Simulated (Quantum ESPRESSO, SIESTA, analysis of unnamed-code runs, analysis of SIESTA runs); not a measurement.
# V_O in Cu2O (Pn-3m): how far do the levels depend on the basis and the k-points? (SIESTA), part 4 of 4

Question: at which Fermi levels does V_O in Cu2O (Pn-3m) change its charge, and how much of the answer depends on the basis and the k-points? The model is a cell of 72 host atoms with 1 O taken out.

SIESTA 5.4.2; SIESTA numerical-orbital DFT, PBEsol, DZP basis, PseudoDojo 0.4.1 potentials converted to PSML; charged supercells in a uniform background, point-charge correction with alignment at far sites.

So far. Step 4 (Corrections and levels): So at this level: (+2/+1) at -0.71 eV (-0.30 without the correction), (+1/0) at -0.43 eV (-0.22 without the correction) and (0/−1) at 0.79 eV (0.80 without the correction), in a gap of 0.46 eV. (+2/+1), (+1/0) and (0/−1) lie outside the gap, so the charge beyond is not the lowest at any Fermi level in the gap, within the error of the correction.

In doubt: a PseudoDojo file used here is known to give poor structures and forces, which bears on pressures, cells, forces and phonons.

## Step 6: SIESTA, PBEsol, DZP, energy shift 0.02 Ry, with orbitals at the vacancy, k = ¼

Level of this step: SIESTA numerical-orbital DFT, PBEsol, DZP basis, PseudoDojo 0.4.1 potentials converted to PSML; single point of a defect supercell at fixed charge in a uniform background (SIESTA).

The orbitals' energy shift goes from 0.005 to 0.02 Ry on the same structures. A larger shift confines the orbitals more: the run is cheaper, and the tails that carry anions and vacancy electrons are cut.

Contents of defect.fdf:

```
SystemName                      Cu48O23
SystemLabel                     defect
NumberOfSpecies                 3
NumberOfAtoms                   72
%block ChemicalSpeciesLabel
  1   29 Cu
  2    8 O
  3   -8 O_ghost
%endblock ChemicalSpeciesLabel
LatticeConstant                 1.0 Ang
%block LatticeVectors
     8.487276000     4.243638000     0.000000000
    -8.487276000     8.487276000     0.000000000
     0.000000000     0.000000000     8.487276000
%endblock LatticeVectors
AtomicCoordinatesFormat         Fractional
%block AtomicCoordinatesAndAtomicSpecies
     0.163051372     0.038760611     0.122800767  1
     0.503992486     0.382702687     0.131776085  1
     0.834180955     0.209486059     0.125839669  1
[... 15 atom lines left out ...]
     0.167628577     0.040446900     0.628539475  1
[... 26 atom lines left out ...]
    -0.006506131     0.871232851     0.377984526  1
[... 2 atom lines left out ...]
    -0.007034373     0.502189906     0.000221979  2
[... 5 atom lines left out ...]
     0.176983444     0.546617116     0.624810717  1
[... 2 atom lines left out ...]
     0.154035288     0.787170819     0.625918257  1
[... 1 atom line left out ...]
     0.831600308     0.955649767     0.622981272  1
[... 11 atom lines left out ...]
     0.666666667     0.666666667     0.500000000  3
%endblock AtomicCoordinatesAndAtomicSpecies
%block kgrid.MonkhorstPack
    1   0   0  0.25
    0   1   0  0.25
    0   0   1  0.25
%endblock kgrid.MonkhorstPack
XC.Functional                   GGA
XC.Authors                      PBEsol
PAO.BasisSize                   DZP
PAO.EnergyShift                 0.02 Ry
Mesh.Cutoff                     300 Ry
NetCharge                       2.0
OccupationFunction              FD
ElectronicTemperature           0.01 eV
MaxSCFIterations                150
SCF.MustConverge                true
SCF.Mixer.Method                Pulay
SCF.Mixer.Weight                0.2
SCF.Mixer.History               10
SCF.DM.Tolerance                1.0e-4
SCF.H.Tolerance                 1.0e-3 eV
WriteForces                     true
Charge.Mulliken                 end
SaveRho                         true
SaveElectrostaticPotential      true
Charge.Hirshfeld                end
Charge.Voronoi                  end
```

On the command line:

```bash
> OMP_NUM_THREADS=1 siesta defect.fdf > defect.out
```

The program printed:

```text
Version         : 5.4.2

                           ***********************
                           *  WELCOME TO SIESTA  *
                           ***********************

[...]
reinit: Reading from file defect.fdf

reinit: -----------------------------------------------------------------------
reinit: System Name: Cu48O23
reinit: -----------------------------------------------------------------------
reinit: System Label: defect
reinit: -----------------------------------------------------------------------

initatom: Reading input for the pseudopotentials and atomic orbitals ----------
Species number:   1 Atomic number:   29 Label: Cu
Species number:   2 Atomic number:    8 Label: O
Species number:   3 Atomic number:   -8 Label: O_ghost (floating PAOs)

[... pseudopotential checks and orbital generation ...]

prinput: Basis input

PAO.BasisType split

%block ChemicalSpeciesLabel
    1   29 Cu                      # Species index, atomic number, species label
    2    8 O                       # Species index, atomic number, species label
    3   -8 O_ghost                 # Species index, atomic number, species label
%endblock ChemicalSpeciesLabel

%block PAO.Basis                 # Define Basis set
# WARNING: This information might be incomplete!
Cu                    5                    # Species label, number of l-shells
 n=3   0   1                         # n, l, Nzeta
   2.026
   1.000
 n=4   0   2                         # n, l, Nzeta
   5.692      4.240
   1.000      1.000
 n=3   1   1                         # n, l, Nzeta
   2.231
   1.000
 n=4   1   1                         # n, l, Nzeta
   5.692
   1.000
 n=3   2   2                         # n, l, Nzeta
   3.582      2.308
[...]
(Free)E + p*V (eV/cell)  -257735.8120
Target enthalpy (eV/cell)  -257612.2619
[...]
siesta: Final energy (eV):
siesta:  Band Struct. =  -34713.296320
siesta:       Kinetic =  120801.739067
siesta:       Hartree =   90969.397083
siesta:         Exch. =  -30899.054925
siesta:         Corr. =   -1832.686609
siesta:   Exch.-corr. =  -32731.741534
siesta:  Ion-electron = -303249.277323
siesta:       Ion-ion = -133402.376555
siesta:         Total = -257612.259261
siesta:         Fermi =      -1.443829
[...]
siesta: Atomic forces (eV/Ang):
siesta:      1    0.006720    0.017683   -0.042545
siesta:      2    0.068460   -0.043163    0.018076
siesta:      3   -0.001696    0.021354   -0.021327
[...]
siesta:     71   -0.013021    0.050521    0.048821
siesta:     72   -0.000050   -0.002797   -0.004982
siesta: ----------------------------------------
siesta:    Tot    0.040114    0.062978    0.101482
[...]
siesta: Stress tensor (static) (eV/Ang**3):
siesta:     0.136628    0.000473   -0.000180
siesta:     0.000473    0.133881    0.000782
siesta:    -0.000180    0.000782    0.133665
[...]
siesta: Cell volume =        917.056799 Ang**3
[...]
siesta: Pressure (static):
siesta:                Solid            Molecule  Units
siesta:          -0.00146734         -0.00147763  Ry/Bohr**3
siesta:          -0.13472459         -0.13566971  eV/Ang**3
siesta:        -215.85259460       -217.36684239  kBar
[...]
mulliken: Qtot =     1048.000

Mulliken Atomic Populations:
Atom #   charge [q] valence [e]  Species
     1     0.184113   18.815887  Cu
     2     0.169053   18.830947  Cu
     3     0.201537   18.798463  Cu
[...]
13    -0.261128    6.261128  O
    14    -0.261196    6.261196  O
    15    -0.288170    6.288170  O
[...]
65     0.167434   18.832566  Cu
    66     0.192879   18.807121  Cu
[...]
70    -0.224414    6.224414  O
    71    -0.270815    6.270815  O
    72     5.377726    0.622274  O_ghost
 Total     8.000000

[...]
Job completed
```

Hardware: 1 MPI rank of Arm Neoverse V1, shared host.

On the kept structures the largest force at this level is 0.46 eV/Å, so they are not at rest here, and a relaxation would lower the states by unlike amounts.

The kept cell is not at rest at this level: the host stands at -18 GPa, against -0.2 GPa at the first level, which bears on gap and formation energies.

By state, in eV; the first energy still holds the atoms taken out or put in:

```
charge  moment (μB)  energy over the host, electrons at the valence top  point-charge term  potential shift at far sites  its spread  correction
    −1            1                                             448.312              0.171                         0.170       0.107       0.001
     0            0                                             447.585              0.000                             -           -       0.000
    +1            1                                             447.850              0.171                         0.027       0.104       0.198
    +2            0                                             448.139              0.684                        -0.045       0.121       0.594
```

Against the first level the gap goes from 0.46 to 0.44 eV, and the level that moves most, (0/−1), from 0.79 to 0.73 eV. At charge −1, 33 % of the majority spin lies within 4 Å of the centre, against 33 % for an even spread, which points to a carrier spread as in a band; the levels next to it are then no levels of a bound state. At charge +1, 27 % of the majority spin lies within 4 Å of the centre, against 33 % for an even spread, which points to a carrier spread as in a band; the levels next to it are then no levels of a bound state.

## Step 7: Side by side

Gap and levels in eV, each above its own valence top:

```
                                                                level of method   gap  (+2/+1)  (+1/0)  (0/−1)           runs
SIESTA, PBEsol, DZP, energy shift 0.005 Ry, with orbitals at the vacancy, k = ¼  0.46    -0.71   -0.43    0.79    relaxations
SIESTA, PBEsol, DZP, energy shift 0.005 Ry, with orbitals at the vacancy, 2×2×2  0.46    -0.67   -0.41    0.76  single points
 SIESTA, PBEsol, DZP, energy shift 0.02 Ry, with orbitals at the vacancy, k = ¼  0.44    -0.68   -0.46    0.73  single points
```

Values below zero or above the gap of their row lie outside the gap.

Formation energies in eV with the Fermi level at the valence top and the elements as references, each run at its own level:

```
                                                                level of method    +2    +1     0    −1
SIESTA, PBEsol, DZP, energy shift 0.005 Ry, with orbitals at the vacancy, k = ¼  2.74  2.03  1.60  2.39
SIESTA, PBEsol, DZP, energy shift 0.005 Ry, with orbitals at the vacancy, 2×2×2  2.66  1.99  1.58  2.34
 SIESTA, PBEsol, DZP, energy shift 0.02 Ry, with orbitals at the vacancy, k = ¼  3.89  3.21  2.75  3.47
```

## Step 8: Results

| Property | Result |
| --- | --- |
| gap of the host (SIESTA, PBEsol) | 0.46 eV |

In words: At the level trusted most (SIESTA, PBEsol, DZP, energy shift 0.005 Ry, with orbitals at the vacancy, 2×2×2) no transition falls inside the gap of 0.46 eV: charge 0 is lowest across it. (+2/+1), (+1/0) and (0/−1) reach a band edge before or after the correction; the carrier may then sit in a band, where the point-charge correction doesn't apply and the value depends on how these k-points fill the band, which is not corrected here. Only the charges −1, 0, +1 and +2 were placed; others may be stable too. What this leaves open: the images are only 8.5 Å apart; PBEsol makes the gap too small and tends to spread out bound carriers; where a gas molecule sets a chemical potential or the host's formation energy, its binding is uncorrected.

[Logs are printed without paths, hosts, clocks, repeated set-up lines and the standing remarks that a program may print on its own settings, such as how far it seeks lower states.]

[Hosts, paths, dates, database ids (printed as entryN), source tags and the programs' standing remarks are cut or masked in the printed files.]

[For some hosts the program warned that the k-mesh of the response run may be too coarse for force constants and the static dielectric constant; such warnings are not shown here.]

[Charge tables in the logs are Mulliken or Hirshfeld populations, whose sizes and signs can differ; where basis functions stand at a vacancy, SIESTA counts their charge against the missing atom's valence.]

[In relaxation paths of CP2K, step 0 can be the structure after the first move, since the trajectory file begins there, and the last row can be the final structure solved once more.]

[This study's Quantum ESPRESSO runs used version 7.5.]
